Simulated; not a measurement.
# Ionisation potential and electron affinity of ReS2 (layers cut from the bulk crystal), part 2 of 2

How far do hybrids and GW move each band edge of ReS2 (layers cut from the bulk crystal) on an absolute scale?

Density functionals and G0W0, plane waves, PAW, Coulomb interaction cut off across the vacuum. Known limits of the many-body steps: not at the basis limit; coarse mesh for a sheet; no spin polarisation; d states lean on the start; no spin-orbit coupling.

So far. Step 4 (HSE06, 3×3×1 mesh): The gap stands +0.63 eV against PBE. Step 5 (PBE0, 3×3×1 mesh): The gap stands +1.32 eV against PBE.

## Step 6: G0W0@PBE, 317 bands, 3×3×1 mesh

Now the one-shot GW correction: screening in the RPA, then the self-energy of the levels asked for. This step takes PAW set soft_1 files.

This step: G0W0 on PBE, plane waves, PAW; PAW set soft_1.

input.yaml

```yaml
crystal:
  lattice:
    - [6.357665358, -0.0033767566, 0.0]
    - [3.1190911668, 5.6574047747, 0.0]
    - [0.0, 0.0, 30.2]
  atoms:
    - { symbol: S, position: [0.3582683423, 0.7692635597, 0.4419683551] }
    - { symbol: S, position: [0.8957908131, 0.7245980455, 0.4478436951] }
    - { symbol: S, position: [0.8586218764, 0.263152861, 0.4549781109] }
    - { symbol: S, position: [0.395811389, 0.2329638561, 0.4604979268] }
    - { symbol: Re, position: [0.6518401096, 0.6405335474, 0.4982297783] }
    - { symbol: Re, position: [0.2240202838, 0.6145324422, 0.4995560248] }
    - { symbol: Re, position: [0.2011098174, 0.042763961, 0.5004439227] }
    - { symbol: Re, position: [0.7732895946, 0.0167629048, 0.5017704558] }
    - { symbol: S, position: [0.0293191229, 0.4243345861, 0.5395020861] }
    - { symbol: S, position: [0.5665070909, 0.3941453228, 0.5450222655] }
    - { symbol: S, position: [0.5293389274, 0.9327025765, 0.552156292] }
    - { symbol: S, position: [0.0668624227, 0.8880363369, 0.5580316449] }
  periodic: [true, true, false]
kpoints:
  mp_grid: { grid: [3, 3, 1] }
hamiltonian:
  xc: pbe
  pseudopotentials: { kind: paw, paw: { folder: soft_1 } }
scf:
  occupations: { method: fixed }
gw:
  n_empty_bands: 263
  ecut_chi: 22.5
  qp_bands: [v4, c4]
  qp_kpoints: band_edges
  screening: { model: contour_deformation }
```

On the command line:

```bash
dft run input.yaml --threads 3 --pin off --max-ram 92160MiB --backend cuda --events-out ev --progress --plain --runs-dir out --devices 1 --max-vram 13GiB
```

Numbers of over 12 decimals in the logs are rounded to 6 here.

What it wrote:

```text
[...]
GPUs: using 1 of 1 available (devices: 1).
[...]
GPU FFT provider: cuFFT
GPU libraries: cuBLAS 13.8.2, cuFFT 12.4.0, cuSOLVER 12.3.4
Crystal: 12 atoms, lattice volume = 1086.548 Å³
Basis set: ecut = 420 eV, 21233 PW (Γ)
Bands: 66, of which v1, the nominal top of the filled ones, is band 54 counted from 1 (53 counted from 0)
Symmetry: 2 space group operations
[...]
k-points: 5 of 9
[...]
0    58     -3.4995   -18.4965    -3.0141   -22.8379  0.7379    -2.0731    -2.1723  root
[...]
4    55     -4.0628   -16.7301    -2.6974   -20.6727  0.7466    -2.7454    -2.8174  root
     4    56     -3.9644   -15.4390    -2.8709   -19.5269  0.7476    -2.6832    -2.7474  root
     4    57     -3.6946   -15.2959    -2.8448   -19.3280  0.7458    -2.4447    -2.5072  root
     4    58     -3.4951   -15.6440    -3.0670   -19.9338  0.7443    -2.1997    -2.2723  root
[key lines of the parts left out:]
SCF converged after 11 iterations
Free energy (F): -50700.627820 eV
Fermi energy:    -5.795269 eV
```

Elapsed: 24 s, on 1 × NVIDIA H100 80GB HBM3 (shared by 6 runs) with 3 threads of AMD EPYC 7R13 (Zen 3), shared host; peak memory 2 GiB; 31 s of CPU time.

This step gave:

```yaml
bands_summed: 317
plane_waves_in_the_screening_matrix: 285
g0w0_gap_on_the_mesh: 2.177 eV
k_of_the_valence_top: 0, 0, 0
k_of_the_conduction_bottom: 0, 0, 0
starting_gap_on_the_mesh: 1.470 eV
least_direct_g0w0_gap_on_the_computed_points: 2.177 eV
```

The gap on the mesh goes from 1.47 eV to 2.18 eV, a correction of +0.71 eV. Between the two edge states, bare exchange in place of the xc potential would open the gap by 5.06 eV, and correlation takes back 4.35 eV.

## Step 7: G0W0@PBE, 798 bands, 3×3×1 mesh

Another rung: the empty bands reach about as high as the screening cutoff, so the two stay in balance.

input.yaml, as its differences from that of step 6:

```diff
@@ -27,4 +27,4 @@
 gw:
-  n_empty_bands: 263
-  ecut_chi: 22.5
+  n_empty_bands: 744
+  ecut_chi: 45.0
   qp_bands: [v4, c4]
```

What it wrote:

```text
[...]
GPUs: using 1 of 1 available (devices: 1).
[...]
GPU FFT provider: cuFFT
GPU libraries: cuBLAS 13.8.2, cuFFT 12.4.0, cuSOLVER 12.3.4
Crystal: 12 atoms, lattice volume = 1086.548 Å³
Basis set: ecut = 420 eV, 21233 PW (Γ)
Bands: 66, of which v1, the nominal top of the filled ones, is band 54 counted from 1 (53 counted from 0)
Symmetry: 2 space group operations
[...]
k-points: 5 of 9
[...]
0    58     -3.4995   -18.4965    -3.3496   -22.8379  0.7260    -2.4660    -2.5077  root
[...]
4    55     -4.0628   -16.7301    -3.0259   -20.6727  0.7350    -3.1177    -3.1460  root
     4    56     -3.9644   -15.4390    -3.1956   -19.5269  0.7362    -3.0451    -3.0721  root
     4    57     -3.6946   -15.2959    -3.1515   -19.3280  0.7344    -2.7862    -2.8139  root
     4    58     -3.4951   -15.6440    -3.3799   -19.9338  0.7330    -2.5527    -2.5852  root
[key lines of the parts left out:]
SCF converged after 11 iterations
Free energy (F): -50700.627820 eV
Fermi energy:    -5.795269 eV
```

Wall time 38 s (1 × NVIDIA H100 80GB HBM3 (shared by 6 runs) with 3 threads); peak memory 3.4 GiB; 60 s of CPU time.

This step gave:

* bands summed: 798
* plane waves in the screening matrix: 761
* G0W0 gap on the mesh: 2.237 eV
* k of the valence top: 0, 0, 0
* k of the conduction bottom: 0, 0, 0
* starting gap on the mesh: 1.470 eV
* least direct G0W0 gap on the computed points: 2.237 eV

Against the run with 3×3×1 mesh, 263 empty bands, screening to 22.5 eV, PAW set soft_1 files, the gap moves by +0.06 eV.

## Step 8: G0W0@PBE, 1656 bands, 3×3×1 mesh

input.yaml, as its differences from that of step 7:

```diff
@@ -26,5 +26,6 @@
   occupations: { method: fixed }
+  convergence: { dr2_threshold: 1.0e-10 }
 gw:
-  n_empty_bands: 744
-  ecut_chi: 45.0
+  n_empty_bands: 1602
+  ecut_chi: 75.0
   qp_bands: [v4, c4]
```

What it wrote:

```text
[...]
GPUs: using 1 of 1 available (devices: 1).
[...]
GPU FFT provider: cuFFT
GPU libraries: cuBLAS 13.8.2, cuFFT 12.4.0, cuSOLVER 12.3.4
Crystal: 12 atoms, lattice volume = 1086.548 Å³
Basis set: ecut = 420 eV, 21233 PW (Γ)
Bands: 66, of which v1, the nominal top of the filled ones, is band 54 counted from 1 (53 counted from 0)
Symmetry: 2 space group operations
[...]
k-points: 5 of 9
[...]
0    58     -3.4995   -18.4965    -3.6100   -22.8379  0.7207    -2.7488    -2.7681  root
[...]
4    55     -4.0627   -16.7301    -3.2688   -20.6727  0.7298    -3.3755    -3.3888  root
     4    56     -3.9643   -15.4390    -3.4261   -19.5269  0.7312    -3.2894    -3.3025  root
     4    57     -3.6945   -15.2958    -3.3848   -19.3280  0.7293    -3.0340    -3.0471  root
     4    58     -3.4950   -15.6440    -3.6129   -19.9338  0.7280    -2.8023    -2.8182  root
[key lines of the parts left out:]
SCF converged after 15 iterations
Free energy (F): -50700.627820 eV
Fermi energy:    -5.795193 eV
```

It took 83 s on 1 × NVIDIA H100 80GB HBM3 (shared by 6 runs) with 3 threads; peak memory 6.5 GiB.

Numbers from this step:

```yaml
bands_summed: 1656
plane_waves_in_the_screening_matrix: 1613
g0w0_gap_on_the_mesh: 2.259 eV
k_of_the_valence_top: 0, 0, 0
k_of_the_conduction_bottom: 0, 0, 0
starting_gap_on_the_mesh: 1.470 eV
least_direct_g0w0_gap_on_the_computed_points: 2.259 eV
```

Against the run with 3×3×1 mesh, 744 empty bands, screening to 45 eV, PAW set soft_1 files, the gap moves by +0.02 eV.

## Step 9: Edges on one scale

Energies in eV below the vacuum level of the top face. Times are wall times on 1 × NVIDIA H100 80GB HBM3 (shared by 6 runs) with 3 threads of AMD EPYC 7R13 (Zen 3), shared host, good to a factor of about two.

```csv
level,mesh,ionisation potential,electron affinity,difference,time
PBE,3×3×1,5.78,4.33,1.45,10 s
r2SCAN,6×6×1,6.01,4.43,1.57,17 s
HSE06,3×3×1,6.33,4.25,2.08,61 s
PBE0,3×3×1,6.69,3.92,2.77,58 s
"G0W0@PBE, 317 bands",3×3×1,5.33,3.15,2.18,24 s
"G0W0@PBE, 798 bands",3×3×1,5.70,3.46,2.24,38 s
"G0W0@PBE, 1656 bands",3×3×1,5.96,3.70,2.26,83 s
```

## Step 10: Results

```
PBE                                            : IP 5.78 eV, EA 4.33 eV
r2SCAN                                         : IP 6.01 eV, EA 4.43 eV
HSE06                                          : IP 6.33 eV, EA 4.25 eV
PBE0                                           : IP 6.69 eV, EA 3.92 eV
G0W0@PBE, 1656 bands (short of the band limit) : IP 5.96 eV, EA 3.70 eV
estimated G0W0 limit                           : IP 6.21 eV, EA 3.93 eV
known limits                                   : not at the basis limit; coarse mesh for a sheet; no spin polarisation; d states lean on the start; no spin-orbit coupling
```

From 317 to 1656 bands the ionisation potential grows by +0.63 eV while the gap changes by +0.08 eV. A line in one over the bands estimates limits of 6.21 eV and 3.93 eV; the pair below gives 5.94 eV for the first, so the estimate is still climbing and is likely low. Absolute G0W0 levels, the valence edge above all, usually converge more slowly with bands than the gap, and all values hold for this one mesh. The mesh in the plane is coarse for a sheet; gap and any exciton binding can still move on denser ones. The runs have no spin polarisation. For a closed low-spin shell that is the natural state; where a d or f shell is open it is a constraint, and the gap is then not the crystal's own. With d states at the gap, one-shot GW leans hard on its start. The many-body steps are scalar-relativistic: spin-orbit coupling is not in them.

[Paths, hosts, dates, memory and timing lines, banners, echoed tables and standing remarks are left out of the program output.]

[Logs are printed without paths, hosts, clocks, repeated set-up lines and the standing remarks that a program may print on its own settings, such as how far it seeks lower states.]

[Runs of the session that timed out or met a known fault of the program may be left out.]

[Cells called generated may have been cut or substituted from an entry of the Crystallography Open Database or the Materials Project.]

[Hosts, paths, dates, database ids (printed as entryN), source tags and the programs' standing remarks are cut or masked in the printed files.]
